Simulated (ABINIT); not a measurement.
Planning a run of ABINIT 10.8.3.22 (patched build) on MgS (F-43m). The input:

```
acell 3*1.0 Angstrom
rprim 
  -0.000000000000 2.833120046800 2.833120046800
  2.833120046800 -0.000000000000 2.833120046800
  2.833120046800 2.833120046800 -0.000000000000
ntypat 2
znucl 12 16
natom 2
typat 1 2
xred 
  0.000000000000 0.000000000000 0.000000000000
  0.750000000000 0.750000000000 0.750000000000
pp_dirpath "pseudos"
pseudos "Mg.upf, S.upf"
ecut 38
ngkpt 4 4 4
nshiftk 1
shiftk 0 0 0
kptopt 1
chksymbreak 0
istwfk *1
occopt 1
irdwfk 1
optdriver 3
nband 42
ecuteps 4.5
inclvkb 2
awtr 1
symchi 1
gwcalctyp 2
nfreqre 4
freqremax 40 eV
nfreqim 12
spmeth 1
nomegasf 120
indata_prefix "in"
outdata_prefix "out"
tmpdata_prefix "tmp"
```

```sh
abinit run.abi > log
```

Estimate wall time and host memory on 1 MPI rank of Arm Neoverse V2, shared host.

It took 20 s; on shared hardware allow 9.9 s to 39 s. Peak host memory was 0.23 GiB.

[Paths, hosts, dates, memory and timing lines, banners, echoed tables and standing remarks are left out of the program output.]

[Logs are printed without paths, hosts, clocks, repeated set-up lines and the standing remarks that a program may print on its own settings, such as how far it seeks lower states.]

[Runs of the session that timed out or met a known fault of the program may be left out.]

[Hosts, paths, dates, database ids (printed as entryN), source tags and the programs' standing remarks are cut or masked in the printed files.]

[G0W0 gaps are taken among the corrected bands and points alone; a level outside them can change the order at an edge.]

[Where the unnamed code stands beside ABINIT at settings called matched, ABINIT's density can come from a denser mesh and the files from another edition; pairs whose starting gaps differed by over 0.03 eV were left out, so agreement reads better than it is.]
